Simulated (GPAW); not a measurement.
**Cost against accuracy in the optics of CaF2 (Fluorite)**

Settings are changed, step by step, from a base run on CaF2 (Fluorite).

Program: GPAW 26.7.0. Level of theory: DFT, PBE, plane-wave PAW (GPAW data sets), scalar-relativistic, RPA, optical limit. Results are calculated unless marked as measured.

## 1. Set-up

The structure is cubic, space group Fm-3m (No. 225). Conventional cell: a = 5.462 Å, b = 5.462 Å, c = 5.462 Å, α = 90.00°, β = 90.00°, γ = 90.00°. Nearest to Ca lie 8 F at 2.37 Å. F has 4 Ca at 2.37 Å nearest. Farther neighbours and most contacts between anions are not listed.

Structure file:

```cif
data_structure
_symmetry_space_group_name_H-M 'Fm-3m'
_symmetry_Int_Tables_number 225
_cell_length_a 5.4620
_cell_length_b 5.4620
_cell_length_c 5.4620
_cell_angle_alpha 90.000
_cell_angle_beta 90.000
_cell_angle_gamma 90.000
_cell_volume 162.95
loop_
_atom_site_label
_atom_site_type_symbol
_atom_site_symmetry_multiplicity
_atom_site_Wyckoff_symbol
_atom_site_fract_x
_atom_site_fract_y
_atom_site_fract_z
_atom_site_occupancy
Ca1 Ca 4 a 0.00000 0.00000 0.00000 1
F1 F 8 c 0.25000 0.25000 0.75000 1
```

## 2. Dielectric function, RPA

Local fields let the induced charge screen the field inside the cell, which as a rule lowers ε, most along directions where the density is uneven.

df.py

```python
from gpaw.response.df import DielectricFunction

df = DielectricFunction('full.gpw', frequencies={'type': 'nonlinear', 'domega0': 0.03, 'omega2': 8},
                        ecut=50,
                        eta=0.15,
                        nbands=33,
                        txt='df.txt')
for direction in ['x']:
    df.get_dielectric_function(xc='RPA', direction=direction, filename=f'df_{direction}.csv')
```

Run with:

```sh
$ OMP_NUM_THREADS=1 python df.py
```

Numbers of over 12 decimals in the logs are rounded to 6 here.

The program printed:

```text
Using integrator: PointIntegrator
NonLinearFrequencyDescriptor(from 0.000 to 72.254 eV, 509 points)
Nonperiodic BCs:  [False False False]
Using integrator: PointIntegrator
NonLinearFrequencyDescriptor(from 0.000 to 72.254 eV, 509 points)
Nonperiodic BCs:  [False False False]

Calculating chi0 body with:
    Ground state adapter containing:
    Number of spins: 1
    Number of kpoints: 729
    Number of irreducible kpoints: 35
    Number of completely occupied states: 12
    Number of partially occupied states: 12

    Linear response parametrization:
    q_c: [0.0, 0.0, 0.0]
[...]
Calculating chi0 optical extensions with:
    Ground state adapter containing:
    Number of spins: 1
    Number of kpoints: 729
    Number of irreducible kpoints: 35
    Number of completely occupied states: 12
    Number of partially occupied states: 12

    Linear response parametrization:
    Number of frequency points: 509
    Planewave cutoff: 50.0
    Number of bands: 33
    Number of planewaves: 27
    Broadening (eta): 0.15
Integrating chi0 head and wings.

Symmetries of q_c:
    Direct symmetries (Uq -> q): 48
    Indirect symmetries (TUq -> q): 0
In total 48 allowed symmetries.

35 groups of equivalent kpoints. 95.198903% reduction.

Integral kind: spectral function wings
```

The job ended after 4.8 s (1 thread of Intel Xeon Platinum 8375C at 2.90GHz (Ice Lake), shared host; peak memory 0.22 GiB).

Numbers from this step:

```
electronic dielectric constant ε∞, mean over x, y and z (by symmetry where fewer were run) : 2.176
```

Sum at mesh points, not converged in k; values under the direct gap are tails of Lorentzian lines. The Im ε, E ∥ x by photon energy; read off at these points:

```csv
photon energy (eV),"Im ε, E ∥ x"
0.00,0
0.50,0.00109
1.00,0.00221
1.50,0.00338
2.00,0.00466
2.50,0.00607
3.00,0.00767
3.50,0.00955
4.00,0.0118
4.50,0.0146
5.00,0.0182
5.50,0.0231
6.00,0.0300
6.50,0.0410
7.00,0.0627
7.50,0.155
8.00,0.474
8.50,0.643
9.00,0.731
9.50,1.84
10.00,3.76
10.50,4.26
10.66,4.35
11.00,3.33
11.50,2.51
12.00,2.05
12.50,1.48
13.00,0.744
13.50,0.488
```

The Im ε, E ∥ x has its highest peak at 10.7 eV. 

## 3. Scissors of 0.4 eV

The gap is opened by hand; the transitions move up and the static response falls.

Edit df.py of step 2 so:

```diff
@@ -6,2 +6,3 @@
                         nbands=33,
+                        eshift=0.4,
                         txt='df.txt')
```

Run with:

```sh
$ OMP_NUM_THREADS=1 python df.py
```

The program printed:

```text
Using integrator: PointIntegrator
NonLinearFrequencyDescriptor(from 0.000 to 72.254 eV, 509 points)
Nonperiodic BCs:  [False False False]
Using integrator: PointIntegrator
NonLinearFrequencyDescriptor(from 0.000 to 72.254 eV, 509 points)
Nonperiodic BCs:  [False False False]

Calculating chi0 body with:
    Ground state adapter containing:
    Number of spins: 1
    Number of kpoints: 729
    Number of irreducible kpoints: 35
    Number of completely occupied states: 12
    Number of partially occupied states: 12

    Linear response parametrization:
    q_c: [0.0, 0.0, 0.0]
[...]
Calculating chi0 optical extensions with:
    Ground state adapter containing:
    Number of spins: 1
    Number of kpoints: 729
    Number of irreducible kpoints: 35
    Number of completely occupied states: 12
    Number of partially occupied states: 12

    Linear response parametrization:
    Number of frequency points: 509
    Planewave cutoff: 50.0
    Number of bands: 33
    Number of planewaves: 27
    Broadening (eta): 0.15
Integrating chi0 head and wings.

Symmetries of q_c:
    Direct symmetries (Uq -> q): 48
    Indirect symmetries (TUq -> q): 0
In total 48 allowed symmetries.

35 groups of equivalent kpoints. 95.198903% reduction.

Integral kind: spectral function wings
```

Elapsed: 4.7 s, on 1 thread; peak memory 0.22 GiB.

This step gave:

| Item | Value |
| --- | --- |
| electronic dielectric constant ε∞, mean over x, y and z (by symmetry where fewer were run) | 2.143 |

The runs together. The Im ε by photon energy; read off at these points:

```csv
photon energy (eV),base run,scissors of 0.4 eV
0.00,0,0
0.50,0.00109,9.8e-4
1.00,0.00221,0.00198
1.50,0.00338,0.00303
2.00,0.00466,0.00416
2.50,0.00607,0.00540
3.00,0.00767,0.00680
3.50,0.00955,0.00842
4.00,0.0118,0.0103
4.50,0.0146,0.0126
5.00,0.0182,0.0156
5.50,0.0231,0.0194
6.00,0.0300,0.0245
6.50,0.0410,0.0320
7.00,0.0627,0.0443
7.50,0.155,0.0706
8.00,0.474,0.185
8.50,0.643,0.402
9.00,0.731,0.767
9.50,1.84,0.796
10.00,3.76,2.17
10.50,4.26,4.20
10.66,4.35,4.02
11.00,3.33,4.35
11.50,2.51,3.05
12.00,2.05,2.39
12.50,1.48,2.13
13.00,0.744,1.19
13.50,0.488,0.636
```

ε∞ goes from 2.18 to 2.14, at about the same cost.

## 4. Scissors of 0.8 eV

A scissors shift moves all empty bands up rigidly, as a cheap stand-in for the quasiparticle correction.

Edit df.py of step 3 so:

```diff
@@ -6,3 +6,3 @@
                         nbands=33,
-                        eshift=0.4,
+                        eshift=0.8,
                         txt='df.txt')
```

Run with:

```sh
$ OMP_NUM_THREADS=1 python df.py
```

The program printed:

```text
Using integrator: PointIntegrator
NonLinearFrequencyDescriptor(from 0.000 to 72.254 eV, 509 points)
Nonperiodic BCs:  [False False False]
Using integrator: PointIntegrator
NonLinearFrequencyDescriptor(from 0.000 to 72.254 eV, 509 points)
Nonperiodic BCs:  [False False False]

Calculating chi0 body with:
    Ground state adapter containing:
    Number of spins: 1
    Number of kpoints: 729
    Number of irreducible kpoints: 35
    Number of completely occupied states: 12
    Number of partially occupied states: 12

    Linear response parametrization:
    q_c: [0.0, 0.0, 0.0]
[...]
Calculating chi0 optical extensions with:
    Ground state adapter containing:
    Number of spins: 1
    Number of kpoints: 729
    Number of irreducible kpoints: 35
    Number of completely occupied states: 12
    Number of partially occupied states: 12

    Linear response parametrization:
    Number of frequency points: 509
    Planewave cutoff: 50.0
    Number of bands: 33
    Number of planewaves: 27
    Broadening (eta): 0.15
Integrating chi0 head and wings.

Symmetries of q_c:
    Direct symmetries (Uq -> q): 48
    Indirect symmetries (TUq -> q): 0
In total 48 allowed symmetries.

35 groups of equivalent kpoints. 95.198903% reduction.

Integral kind: spectral function wings
```

Wall time 4.8 s (1 thread); peak memory 0.21 GiB.

This step gave:

| Item | Value |
| --- | --- |
| electronic dielectric constant ε∞, mean over x, y and z (by symmetry where fewer were run) | 2.113 |

The runs together. Im ε against photon energy; read off at these points:

```csv
photon energy (eV),base run,scissors of 0.8 eV
0.00,0,0
0.50,0.00109,8.8e-4
1.00,0.00221,0.00179
1.50,0.00338,0.00273
2.00,0.00466,0.00374
2.50,0.00607,0.00484
3.00,0.00767,0.00606
3.50,0.00955,0.00746
4.00,0.0118,0.00910
4.50,0.0146,0.0111
5.00,0.0182,0.0135
5.50,0.0231,0.0165
6.00,0.0300,0.0205
6.50,0.0410,0.0260
7.00,0.0627,0.0342
7.50,0.155,0.0480
8.00,0.474,0.0814
8.50,0.643,0.233
9.00,0.731,0.403
9.50,1.84,0.771
10.00,3.76,0.948
10.50,4.26,2.65
10.66,4.35,3.20
11.00,3.33,4.16
11.40,2.60,4.35
11.50,2.51,4.31
12.00,2.05,2.89
12.50,1.48,2.28
13.00,0.744,2.11
13.50,0.488,0.985
```

ε∞ goes from 2.18 to 2.11, at about the same cost.

## 5. Scissors of 1.2 eV

Edit df.py of step 4 so:

```diff
@@ -6,3 +6,3 @@
                         nbands=33,
-                        eshift=0.8,
+                        eshift=1.2,
                         txt='df.txt')
```

Run with:

```sh
$ OMP_NUM_THREADS=1 python df.py
```

The program printed:

```text
Using integrator: PointIntegrator
NonLinearFrequencyDescriptor(from 0.000 to 72.254 eV, 509 points)
Nonperiodic BCs:  [False False False]
Using integrator: PointIntegrator
NonLinearFrequencyDescriptor(from 0.000 to 72.254 eV, 509 points)
Nonperiodic BCs:  [False False False]

Calculating chi0 body with:
    Ground state adapter containing:
    Number of spins: 1
    Number of kpoints: 729
    Number of irreducible kpoints: 35
    Number of completely occupied states: 12
    Number of partially occupied states: 12

    Linear response parametrization:
    q_c: [0.0, 0.0, 0.0]
[...]
Calculating chi0 optical extensions with:
    Ground state adapter containing:
    Number of spins: 1
    Number of kpoints: 729
    Number of irreducible kpoints: 35
    Number of completely occupied states: 12
    Number of partially occupied states: 12

    Linear response parametrization:
    Number of frequency points: 509
    Planewave cutoff: 50.0
    Number of bands: 33
    Number of planewaves: 27
    Broadening (eta): 0.15
Integrating chi0 head and wings.

Symmetries of q_c:
    Direct symmetries (Uq -> q): 48
    Indirect symmetries (TUq -> q): 0
In total 48 allowed symmetries.

35 groups of equivalent kpoints. 95.198903% reduction.

Integral kind: spectral function wings
```

Elapsed: 4.8 s, on 1 thread; peak memory 0.22 GiB.

Numbers from this step:

```
electronic dielectric constant ε∞, mean over x, y and z (by symmetry where fewer were run) : 2.084
```

The runs together. The Im ε by photon energy; read off at these points:

```csv
photon energy (eV),base run,scissors of 1.2 eV
0.00,0,0
0.50,0.00109,8.0e-4
1.00,0.00221,0.00162
1.50,0.00338,0.00247
2.00,0.00466,0.00337
2.50,0.00607,0.00435
3.00,0.00767,0.00544
3.50,0.00955,0.00666
4.00,0.0118,0.00807
4.50,0.0146,0.00974
5.00,0.0182,0.0117
5.50,0.0231,0.0142
6.00,0.0300,0.0174
6.50,0.0410,0.0216
7.00,0.0627,0.0276
7.50,0.155,0.0365
8.00,0.474,0.0523
8.50,0.643,0.0974
9.00,0.731,0.343
9.50,1.84,0.457
10.00,3.76,0.741
10.50,4.26,1.20
10.66,4.35,1.73
11.00,3.33,3.04
11.50,2.51,3.98
11.87,2.06,4.35
12.00,2.05,4.06
12.50,1.48,2.73
13.00,0.744,2.17
13.50,0.488,2.01
```

ε∞ goes from 2.18 to 2.08, at about the same cost.

## 6. Scissors of 1.6 eV

Edit df.py of step 5 so:

```diff
@@ -6,3 +6,3 @@
                         nbands=33,
-                        eshift=1.2,
+                        eshift=1.6,
                         txt='df.txt')
```

Run with:

```sh
$ OMP_NUM_THREADS=1 python df.py
```

The program printed:

```text
Using integrator: PointIntegrator
NonLinearFrequencyDescriptor(from 0.000 to 72.254 eV, 509 points)
Nonperiodic BCs:  [False False False]
Using integrator: PointIntegrator
NonLinearFrequencyDescriptor(from 0.000 to 72.254 eV, 509 points)
Nonperiodic BCs:  [False False False]

Calculating chi0 body with:
    Ground state adapter containing:
    Number of spins: 1
    Number of kpoints: 729
    Number of irreducible kpoints: 35
    Number of completely occupied states: 12
    Number of partially occupied states: 12

    Linear response parametrization:
    q_c: [0.0, 0.0, 0.0]
[...]
Calculating chi0 optical extensions with:
    Ground state adapter containing:
    Number of spins: 1
    Number of kpoints: 729
    Number of irreducible kpoints: 35
    Number of completely occupied states: 12
    Number of partially occupied states: 12

    Linear response parametrization:
    Number of frequency points: 509
    Planewave cutoff: 50.0
    Number of bands: 33
    Number of planewaves: 27
    Broadening (eta): 0.15
Integrating chi0 head and wings.

Symmetries of q_c:
    Direct symmetries (Uq -> q): 48
    Indirect symmetries (TUq -> q): 0
In total 48 allowed symmetries.

35 groups of equivalent kpoints. 95.198903% reduction.

Integral kind: spectral function wings
```

The job ended after 4.7 s (1 thread; peak memory 0.22 GiB).

Read-outs, printed or worked out from the files:

* electronic dielectric constant ε∞, mean over x, y and z (by symmetry where fewer were run): 2.057

The runs together. Im ε against photon energy; read off at these points:

```csv
photon energy (eV),base run,scissors of 1.6 eV
0.00,0,0
0.50,0.00109,7.3e-4
1.00,0.00221,0.00147
1.50,0.00338,0.00224
2.00,0.00466,0.00306
2.50,0.00607,0.00393
3.00,0.00767,0.00490
3.50,0.00955,0.00598
4.00,0.0118,0.00721
4.50,0.0146,0.00865
5.00,0.0182,0.0104
5.50,0.0231,0.0124
6.00,0.0300,0.0150
6.50,0.0410,0.0184
7.00,0.0627,0.0229
7.50,0.155,0.0292
8.00,0.474,0.0391
8.50,0.643,0.0574
9.00,0.731,0.123
9.50,1.84,0.469
10.00,3.76,0.518
10.50,4.26,0.721
10.66,4.35,0.760
11.00,3.33,1.54
11.50,2.51,3.33
12.00,2.05,4.05
12.26,2.07,4.35
12.50,1.48,3.70
13.00,0.744,2.61
13.50,0.488,2.05
```

ε∞ goes from 2.18 to 2.06, at about the same cost.

## 7. Scissors of 2 eV

Edit df.py of step 6 so:

```diff
@@ -6,3 +6,3 @@
                         nbands=33,
-                        eshift=1.6,
+                        eshift=2.0,
                         txt='df.txt')
```

Run with:

```sh
$ OMP_NUM_THREADS=1 python df.py
```

The program printed:

```text
Using integrator: PointIntegrator
NonLinearFrequencyDescriptor(from 0.000 to 72.254 eV, 509 points)
Nonperiodic BCs:  [False False False]
Using integrator: PointIntegrator
NonLinearFrequencyDescriptor(from 0.000 to 72.254 eV, 509 points)
Nonperiodic BCs:  [False False False]

Calculating chi0 body with:
    Ground state adapter containing:
    Number of spins: 1
    Number of kpoints: 729
    Number of irreducible kpoints: 35
    Number of completely occupied states: 12
    Number of partially occupied states: 12

    Linear response parametrization:
    q_c: [0.0, 0.0, 0.0]
[...]
Calculating chi0 optical extensions with:
    Ground state adapter containing:
    Number of spins: 1
    Number of kpoints: 729
    Number of irreducible kpoints: 35
    Number of completely occupied states: 12
    Number of partially occupied states: 12

    Linear response parametrization:
    Number of frequency points: 509
    Planewave cutoff: 50.0
    Number of bands: 33
    Number of planewaves: 27
    Broadening (eta): 0.15
Integrating chi0 head and wings.

Symmetries of q_c:
    Direct symmetries (Uq -> q): 48
    Indirect symmetries (TUq -> q): 0
In total 48 allowed symmetries.

35 groups of equivalent kpoints. 95.198903% reduction.

Integral kind: spectral function wings
```

Run time: 4.7 s. Hardware: 1 thread; peak memory 0.22 GiB.

Read-outs, printed or worked out from the files:

```
electronic dielectric constant ε∞, mean over x, y and z (by symmetry where fewer were run) : 2.031
```

The runs together. Im ε against photon energy; read off at these points:

```csv
photon energy (eV),base run,scissors of 2 eV
0.00,0,0
0.50,0.00109,6.6e-4
1.00,0.00221,0.00134
1.50,0.00338,0.00204
2.00,0.00466,0.00278
2.50,0.00607,0.00357
3.00,0.00767,0.00443
3.50,0.00955,0.00539
4.00,0.0118,0.00648
4.50,0.0146,0.00772
5.00,0.0182,0.00919
5.50,0.0231,0.0109
6.00,0.0300,0.0131
6.50,0.0410,0.0158
7.00,0.0627,0.0193
7.50,0.155,0.0241
8.00,0.474,0.0310
8.50,0.643,0.0419
9.00,0.731,0.0636
9.50,1.84,0.155
10.00,3.76,0.471
10.50,4.26,0.644
10.66,4.35,0.781
11.00,3.33,0.733
11.50,2.51,1.84
12.00,2.05,3.76
12.50,1.48,4.27
12.59,1.22,4.35
13.00,0.744,3.33
13.50,0.488,2.52
```

ε∞ goes from 2.18 to 2.03, at about the same cost.

## 8. The ladder

Times are for 1 thread of Intel Xeon Platinum 8375C at 2.90GHz (Ice Lake), shared host. The series side by side:

```csv
no.,run,"electronic dielectric constant ε∞, mean over x, y and z (by symmetry where fewer were run)",time,memory (GiB)
1,"dielectric function, RPA",2.176,4.8 s,0.22
2,scissors of 0.4 eV,2.143,4.7 s,0.22
3,scissors of 0.8 eV,2.113,4.8 s,0.21
4,scissors of 1.2 eV,2.084,4.8 s,0.22
5,scissors of 1.6 eV,2.057,4.7 s,0.22
6,scissors of 2 eV,2.031,4.7 s,0.22
```

## 9. Results

```
electronic dielectric constant ε∞, mean over x, y and z (by symmetry where fewer were run) (RPA) : 2.18
```

ε∞ moves most in “scissors of 2 eV” (-7 %), “scissors of 1.6 eV” (-5 %) and “scissors of 1.2 eV” (-4 %). Local fields change the static value along x from 2.28 to 2.18 (-5 %). Across the runs of step 8 the electronic dielectric constant ε∞, mean over x, y and z (by symmetry where fewer were run) runs from 2.03 (scissors of 2 eV) to 2.18 (dielectric function, RPA). Excitons and phonon-assisted transitions are missing; PBE gaps are as a rule too small, which pulls the onset down and ε∞ up. In this version of GPAW the matrix elements of the optical limit are incomplete, which can lower ε − 1 by up to a tenth where first-row anions or d states rule, and shift it by more in d metals. In the base run the sum runs over mesh points 0.22 Å⁻¹ apart with no interpolation, so peaks are partly noise of the mesh and static values carry its error.

[Machine, clock and banner lines and Python warnings are left out of the logs.]

[Logs are printed without paths, hosts, clocks, repeated set-up lines and the standing remarks that a program may print on its own settings, such as how far it seeks lower states.]

[Hosts, paths, dates, database ids (printed as entryN), source tags and the programs' standing remarks are cut or masked in the printed files.]
